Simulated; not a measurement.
# Formation energy and levels of the substitutional impurity Cd_Mg in MgF2 (P4_2/mnm)

Wanted: the transition levels of a substitutional impurity in MgF2 (P4_2/mnm), from a cell of 72 host atoms with 1 Mg taken out and 1 Cd put in.

Program: an electronic-structure code. Level of theory: place-levels on PBEsol runs: charge-transition levels and formation energies with image-charge correction and potential alignment at the atomic sites; PAW set soft_1. Results are calculated unless marked as measured.

### 1. Starting point

The cell holds 72 atoms: 23 Mg, 48 F and 1 Cd. Its edges and angles: a = 9.279 Å, b = 9.279 Å, c = 9.191 Å, α = 90.0°, β = 90.0°, γ = 90.0°. It derives from MgF2 (space group P4_2/mnm). Nearest the centre at fractional (0.500, 0.500, 0.667): Cd68 at 0.00 Å, F15 at 1.99 Å, F71 at 1.99 Å, F28 at 2.00 Å, F54 at 2.00 Å, F34 at 2.00 Å, F48 at 2.00 Å, Mg62 at 3.06 Å.

Known beforehand: the electronic dielectric constant, (2.03, 2.03, 2.06), and the static one, (5.73, 5.73, 4.84), from a response run on this crystal (DFPT, PBEsol) at that run's own cell.

The cell's shortest repeat is 9.2 Å.

### 2. The runs of each charge state

Levels follow from differences of total energies between charge states, each relaxed by itself.

Random displacements of about 0.05 Å break the site symmetry at the start, so that the relaxation can reach a distorted minimum if there is one. Forces are taken at one point at (¼, ¼, ¼). The cell holds 1 electron more than the neutral one, with a uniform background that keeps it neutral on the whole. The electron count is odd, so at least one spin is unpaired; this run locks the moment at 1 μB.

The sampling was tested on the host first: at the k-points planned (1x1x1 shifted 0.25 0.25 0.25) its energy lies 0.000 eV an atom from the dense-mesh value, under the bound of 0.02 eV set for this test; that bounds the host's error, not the defect's.

One state's input; the others differ in charge, spin, start and seed, and in occupations where the table says so.

Contents of qm1_M1.relax/input.yaml:

```yaml
crystal:
  lattice:
    - [9.27873723, 0.0, 0.0]
    - [0.0, 9.27873723, 0.0]
    - [0.0, 0.0, 9.19092355]
  atoms:
    - { symbol: Mg, position: [0.25, 0.25, 0.16666667] }
    - { symbol: Mg, position: [0.0, 0.0, 0.0] }
[... 4 atom lines left out ...]
    - { symbol: Mg, position: [0.25, 0.25, 0.5] }
[... 5 atom lines left out ...]
    - { symbol: Mg, position: [0.25, 0.25, 0.83333333] }
[... 1 atom line left out ...]
    - { symbol: F, position: [0.34826869, 0.34826869, 0.66666667] }
[... 9 atom lines left out ...]
    - { symbol: Mg, position: [0.25, 0.75, 0.5] }
[... 2 atom lines left out ...]
    - { symbol: F, position: [0.40173131, 0.59826869, 0.5] }
[... 4 atom lines left out ...]
    - { symbol: F, position: [0.34826869, 0.84826869, 0.66666667] }
    - { symbol: F, position: [0.40173131, 0.59826869, 0.83333333] }
    - { symbol: F, position: [0.15173131, 0.65173131, 0.66666667] }
[... 7 atom lines left out ...]
    - { symbol: Mg, position: [0.75, 0.25, 0.5] }
[... 4 atom lines left out ...]
    - { symbol: F, position: [0.59826869, 0.40173131, 0.5] }
    - { symbol: Mg, position: [0.75, 0.25, 0.83333333] }
[... 1 atom line left out ...]
    - { symbol: F, position: [0.84826869, 0.34826869, 0.66666667] }
[... 1 atom line left out ...]
    - { symbol: F, position: [0.65173131, 0.15173131, 0.66666667] }
    - { symbol: F, position: [0.59826869, 0.40173131, 0.83333333] }
[... 1 atom line left out ...]
    - { symbol: Mg, position: [0.5, 0.5, 0.0] }
[... 4 atom lines left out ...]
    - { symbol: Mg, position: [0.75, 0.75, 0.5] }
    - { symbol: Mg, position: [0.5, 0.5, 0.33333333] }
[... 4 atom lines left out ...]
    - { symbol: Mg, position: [0.75, 0.75, 0.83333333] }
    - { symbol: Cd, position: [0.5, 0.5, 0.66666667] }
[... 2 atom lines left out ...]
    - { symbol: F, position: [0.65173131, 0.65173131, 0.66666667] }
    - { symbol: F, position: [0.59826869, 0.90173131, 0.83333333] }
  host:
    repeats: [2, 2, 3]
    atoms:
      - { symbol: Mg, position: [0.5, 0.5, 0.5] }
      - { symbol: Mg, position: [0.0, 0.0, 0.0] }
      - { symbol: F, position: [0.69653738, 0.69653738, 0.0] }
      - { symbol: F, position: [0.80346262, 0.19653738, 0.5] }
      - { symbol: F, position: [0.30346262, 0.30346262, 0.0] }
      - { symbol: F, position: [0.19653738, 0.80346262, 0.5] }
total_charge: -1
basis:
  ecutwfc: 420
  xc_grid: 2
hamiltonian:
  xc: pbesol
  pseudopotentials: { kind: paw, paw: { folder: soft_1 }, xc_functional: pbe }
kpoints:
  mp_grid: { grid: [1, 1, 1], shift: [0.25, 0.25, 0.25] }
magnetization:
  spin_polarized: true
  initial_magnetization: 1
  spin_locking: { lock_magnetization: hard }
scf:
  occupations: { method: fixed }
  max_iter: 80
output:
  forces: true
  charged_corrections:
    epsilon: [2.03, 2.03, 2.06]
    static_epsilon: [5.73, 5.73, 4.84]
    defect_position: [0.5, 0.5, 0.666667]
relax:
  f_tol: 0.02
  max_steps: 80
  random_displacement: { amplitude: 0.05, seed: 3850 }
checkpoint:
  write: "../qm1_M1.relax.run"
  compress: false
  write_wavefunctions: true
  write_every: 100000
```

On the command line:

```bash
$ dft run input.yaml --threads 4 --pin off --max-ram 7536MiB --backend cpu --events-out ev --progress --plain --runs-dir out
```

Defect states can disperse in a cell of this size, so the energy is taken again at a 2×2×2 shifted mesh, on the relaxed structure.

The run of this state that the levels use, under PBEsol:

Contents of qm1_M1.point/input.yaml:

```yaml
crystal:
  checkpoint: "../qm1_M1.relax.run"
  host: checkpoint
total_charge: -1
basis:
  ecutwfc: 420
  xc_grid: 2
hamiltonian:
  xc: pbesol
  pseudopotentials: { kind: paw, paw: { folder: soft_1 }, xc_functional: pbe }
kpoints:
  mp_grid: { grid: [2, 2, 2], shift: [0.5, 0.5, 0.5] }
magnetization:
  spin_polarized: true
  initial_magnetization: 1
  spin_locking: { lock_magnetization: hard }
scf:
  occupations: { method: fermi_dirac, width: 0.01 }
  max_iter: 80
output:
  forces: true
  eigenvalues: true
  charged_corrections:
    epsilon: [2.03, 2.03, 2.06]
    static_epsilon: [5.73, 5.73, 4.84]
    defect_position: [0.5, 0.5, 0.666667]
  eigenstates: { localisation: true }
  populations: true
  efg: {}
  band_densities: [{ bands: [v1, v1] }, { bands: [c1, c1] }]
  write_density: true
  write_potential: true
  volumetric_format: npy
  elf: true
checkpoint:
  read: "../qm1_M1.relax.run"
  write: "../qm1_M1.point.run"
  compress: false
  write_wavefunctions: false
  write_every: 100000
```

Relaxations under PBEsol at one point at (¼, ¼, ¼); times on 4 threads of Arm Neoverse V1, shared host:

| charge | moment (μB) | occupations | outcome | steps | largest displacement against the far atoms (Å) | time |
| --- | --- | --- | --- | --- | --- | --- |
| −1 | 1 | fixed | converged | 8 | 0.47 | 3.7 min |
| 0 | 0 | fixed | converged | 5 | 0.20 | 65 s |
| +1 | 1 | fixed | not converged | - | - | 2.5 min |
| +1 | 1 | fermi-dirac | converged | 5 | 0.17 | 4 min |

Single points under PBEsol at a 2×2×2 shifted mesh; times on 4 threads of Arm Neoverse V1, shared host:

| charge | moment (μB) | occupations | outcome | time |
| --- | --- | --- | --- | --- |
| −1 | 1 | fermi-dirac | converged | 3.5 min |
| 0 | 0 | fermi-dirac | converged | 90 s |
| +1 | 1 | fermi-dirac | converged | 4.6 min |

Distances (Å) from Cd68 to the nearest atoms after relaxation with PBEsol:

| charge | moment (μB) | 1. | 2. | 3. | 4. | 5. | 6. |
| --- | --- | --- | --- | --- | --- | --- | --- |
| −1 | 1 | F 2.25 | F 2.25 | F 2.31 | F 2.31 | F 2.41 | F 2.41 |
| 0 | 0 | F 2.14 | F 2.14 | F 2.19 | F 2.19 | F 2.19 | F 2.19 |
| +1 | 1 | F 2.11 | F 2.11 | F 2.16 | F 2.16 | F 2.16 | F 2.16 |

### 3. place-levels, PBEsol

A charged cell interacts with its images and the background, and its potential has another zero than the host's. place-levels removes the first by a point-charge model, screened by the static dielectric constant since the ions have relaxed around the charge, and the second by comparing potentials at atoms far from the defect.

The host is a run of the defect-free crystal in the same cutoffs, grids and k-points, so that basis and sampling errors cancel in part in the differences. Its band edges come from a run of the primitive cell that searches the zone for them. The host is run in a cell of 18 atoms on a matching mesh. Chemical potentials are energies per atom of Mg (hcp) and Cd (hcp), run with the same functional and cutoff.

Contents of levels.point.yaml:

```yaml
host:
  run: host.point.run
  levels_from: { run: edges.point.run }
states: [qm1_M1.point.run, q0.point.run, qp1_M1.point.run]
geometry_from:
  qm1_M1.point.run: qm1_M1.relax.run
  q0.point.run: q0.relax.run
  qp1_M1.point.run: qp1_M1.relax_smeared.run
  host.point.run: host.relax.run
chemical_potentials:
  Mg:
    energy: -1912.054729
    dataset: "<sha256 of the dataset>"
  Cd:
    energy: -8184.132561
    dataset: "<sha256 of the dataset>"
epsilon: [2.03, 2.03, 2.06]
static_epsilon: [5.73, 5.73, 4.84]
vertical:
  - { from: qm1_M1.point.run, to: qm1_M1.point_neutral.run }
  - { from: qp1_M1.point.run, to: qp1_M1.point_neutral.run }
```

On the command line:

```bash
$ dft place-levels levels.point.yaml -- --threads 4 --pin off --max-ram 7536MiB
```

Numbers of over 12 decimals in the logs are rounded to 6 here.

The log of the run:

```text
[... repeated set-up lines and file paths are left out, and long positions are rounded to six places ...]
(+1/0) 0.000 eV above the valence edge (-0.284 eV without the band-filling correction), 6.887 eV under the conduction edge
(0/-1) 6.937 eV above the valence edge, in the conduction band
formation energy of charge +1: +4.580 eV with the Fermi level at the valence edge
formation energy of charge 0: +4.580 eV with the Fermi level at the valence edge
formation energy of charge -1: +11.517 eV with the Fermi level at the valence edge
vertical -1 to 0: no energy, since no alignment is typed
  the change from vertical[0].from (qm1_M1.point.run) to vertical[0].to (qm1_M1.point_neutral.run): by its potential at epsilon [2.03, 2.03, 2.06] it stands at 0.542 0.459 0.666, with an rms radius of about 2.1 Å (1.2 1.2 1.3 Å across the planes of the cell's [...]
vertical +1 to 0: no energy, since no alignment is typed
  the change from vertical[1].from (qp1_M1.point.run) to vertical[1].to (qp1_M1.point_neutral.run): by its potential at epsilon [2.03, 2.03, 2.06] it stands at 0.500 0.499 0.666, with an rms radius of about 4.2 Å (2.3 2.3 2.7 Å across the planes of the cell's [...]
  edges by pbesol of host.levels_from (edges.point.run), its mesh sampled to repeats of 27.57 Å (the valence edge +0.099 eV and the conduction edge -0.585 eV from those of the host's own run), gap 6.887 eV; the host is sampled to repeats of 26.12 Å
  the defect's cells are sampled to repeats of 26.12 Å, like sampling
  charge +1: -90700.1906 eV with its correction of +0.526 eV, at epsilon [5.73, 5.73, 4.84], aligned at sites: +0.1188 eV, mean over 37 atomic sites at or beyond 4.60 Å from the defect at [0.5000, 0.5000, 0.6667], with +0.000000 for the charge's moments and [...]
  states[2] (qp1_M1.point.run): levels filled in part (TS 0.012 eV): its energy is of no whole electron's
  charge 0: +0.000 eV for its dipole among its images, +0.000 omitted
  charge -1: -90689.1279 eV with its correction of +0.148 eV, at epsilon [5.73, 5.73, 4.84], aligned at sites: +0.2591 eV, mean over 37 atomic sites at or beyond 4.60 Å from the defect at [0.5000, 0.5000, 0.6667], with -0.041128 for the charge's moments and [...]
  of states[2] (qp1_M1.point.run): it parts from the run at its places by a charge that spreads by about 2.7 Å along one vector (1.6 Å or more is wide), by its potential at epsilon [2.03, 2.03, 2.06], taken for that of held ions (one typed too small widens [...]
  of states[0] (qm1_M1.point.run): its alignment with the host at atomic sites is doubtful: the mean over the far sites moves by +0.0524 eV from their farther parts to their nearer, more than 0.05 eV. [...]
  of vertical[0].from (qm1_M1.point.run): its displacements don't fall off away from the defect: farther atoms stand 0.02 Å off the host's places. [...]
  of vertical[0].to (qm1_M1.point_neutral.run): its displacements don't fall off away from the defect: farther atoms stand 0.02 Å off the host's places. [...]
  vertical[1].from (qp1_M1.point.run): levels filled in part (TS 0.012 eV): its energy is of no whole electron's
  of vertical[1].from (qp1_M1.point.run): it parts from the run at its places by a charge that spreads by about 2.7 Å along one vector (1.6 Å or more is wide), by its potential at epsilon [2.03, 2.03, 2.06], taken for that of held ions (one typed too small [...]
```

Elapsed: 0.38 s, on 4 threads of Arm Neoverse V1, shared host.

Levels between the charges placed, in eV above the valence top:

|  | gap (eV) | (+1/0) | (0/−1) |
| --- | --- | --- | --- |
| PBEsol | 6.89 | 0.00 | 6.94 |

Corrections by state:

| charge | moment (μB) | image terms and alignment (eV) | band filling (eV) | ε used | over the lowest of its charge, as the program ranks them, band filling apart (eV) |
| --- | --- | --- | --- | --- | --- |
| +1 | 1.0 | 0.526 | -0.284 | principal values (4.84, 5.73, 5.73) | 0.000 |
| 0 | 0.0 | 0.000 | - | - | 0.000 |
| −1 | 1.0 | 0.148 | - | principal values (4.84, 5.73, 5.73) | 0.000 |

The charged structures listed were also run neutral, and place-levels reads from each pair, by the potential or the spins, how wide the charge is by which they differ; that can be the carrier of either run.

| charge | rms radius (Å) | spread where it is widest against the cell (Å) | wide from (Å) | reading |
| --- | --- | --- | --- | --- |
| +1 | 4.2 | 2.73 | 1.59 | wide |
| −1 | 2.1 | 1.25 | 1.59 | narrow |

The neutral runs of these pairs need not share the spin of the lowest neutral state, and very wide values only mean spread over the cell.

From the program's caveats on the states, each cut to its opening words:

- charge +1 (1 μB): it parts from the run at its places by a charge that spreads by about 2.7 Å along one vector (1.6 Å or more is wide), by its potential at epsilon [2.03, 2.03, [...]
- charge +1 (1 μB): a band-filling correction moves a carrier to the host's band edge, which changes its energy by -0.284 eV
- charge +1 (1 μB): its alignment with the host at atomic sites is doubtful: the mean over the far sites moves by +0.0651 eV from their farther parts to their nearer, more than [...]
- charge −1 (1 μB): its alignment with the host at atomic sites is doubtful: the mean over the far sites moves by +0.0524 eV from their farther parts to their nearer, more than [...]
- charge −1 (1 μB): its displacements don't fall off away from the defect: farther atoms stand 0.02 Å off the host's places
- charge −1 (1 μB): flagged: stability check not made

Formation energies (eV), elemental references (Δμ(Mg) = 0.00 eV, Δμ(Cd) = 0.00 eV):

| charge | Fermi level at the valence top | at the conduction bottom |
| --- | --- | --- |
| +1 | 4.58 | 11.47 |
| 0 | 4.58 | 4.58 |
| −1 | 11.52 | 4.63 |

### 4. What came out

```
gap of the host                                                             : 6.89 eV (PBEsol)
level (plus 1/0)                                                            : 0.00 eV above the valence top (-0.28 eV above the valence top without the band-filling term)
level (0/minus 1)                                                           : 6.94 eV above the valence top, past the conduction bottom
lowest of the charges placed, just above the valence top (0.02 eV)          : 0
lowest of the charges placed, just below the conduction bottom (0.02 eV)    : 0
lowest formation energy at mid-gap of the charges run, elemental references : 4.58 eV
```

What this shows: Of the charges placed (−1, 0 and +1), 0 is the lowest from 0.02 eV above the valence top to 0.02 eV below the conduction bottom, a gap of 6.89 eV. (0/−1) lies 0.05 eV from a band edge, less than the doubt on such levels. States placed: +1 at 1 μB; 0 at 0 μB; −1 at 1 μB. Other spin states or structures, where not listed, weren't placed. The program finds carriers beyond a band edge of the host and adds a band-filling term at charge +1 (-0.28 eV); steps to such a charge show no bound level, and a defect level inside a band would be read the same way. Cd is taken at its element; compounds, which aren't counted here, bound the chemical potentials and would shift these formation energies. The program doubts the alignment of potentials for at least one state, a sign that the cell is small. What this leaves open: PBEsol makes the gap too small and tends to spread out bound carriers; where a gas molecule sets a chemical potential or the host's formation energy, its binding is uncorrected; spin–orbit coupling, which can matter with heavy atoms, is left out.

[Logs are printed without paths, hosts, clocks, repeated set-up lines and the standing remarks that a program may print on its own settings, such as how far it seeks lower states.]

[Hosts, paths, dates, database ids (printed as entryN), source tags and the programs' standing remarks are cut or masked in the printed files.]

[Where a table of states has a column of steps, it counts the stored structures, which are thinned; the runs took as many ionic steps or more.]

[A defect's name tells the site on which it was built; relaxed atoms can leave that site.]

[For some hosts the program warned that the k-mesh of the response run may be too coarse for force constants and the static dielectric constant; such warnings are not shown here.]
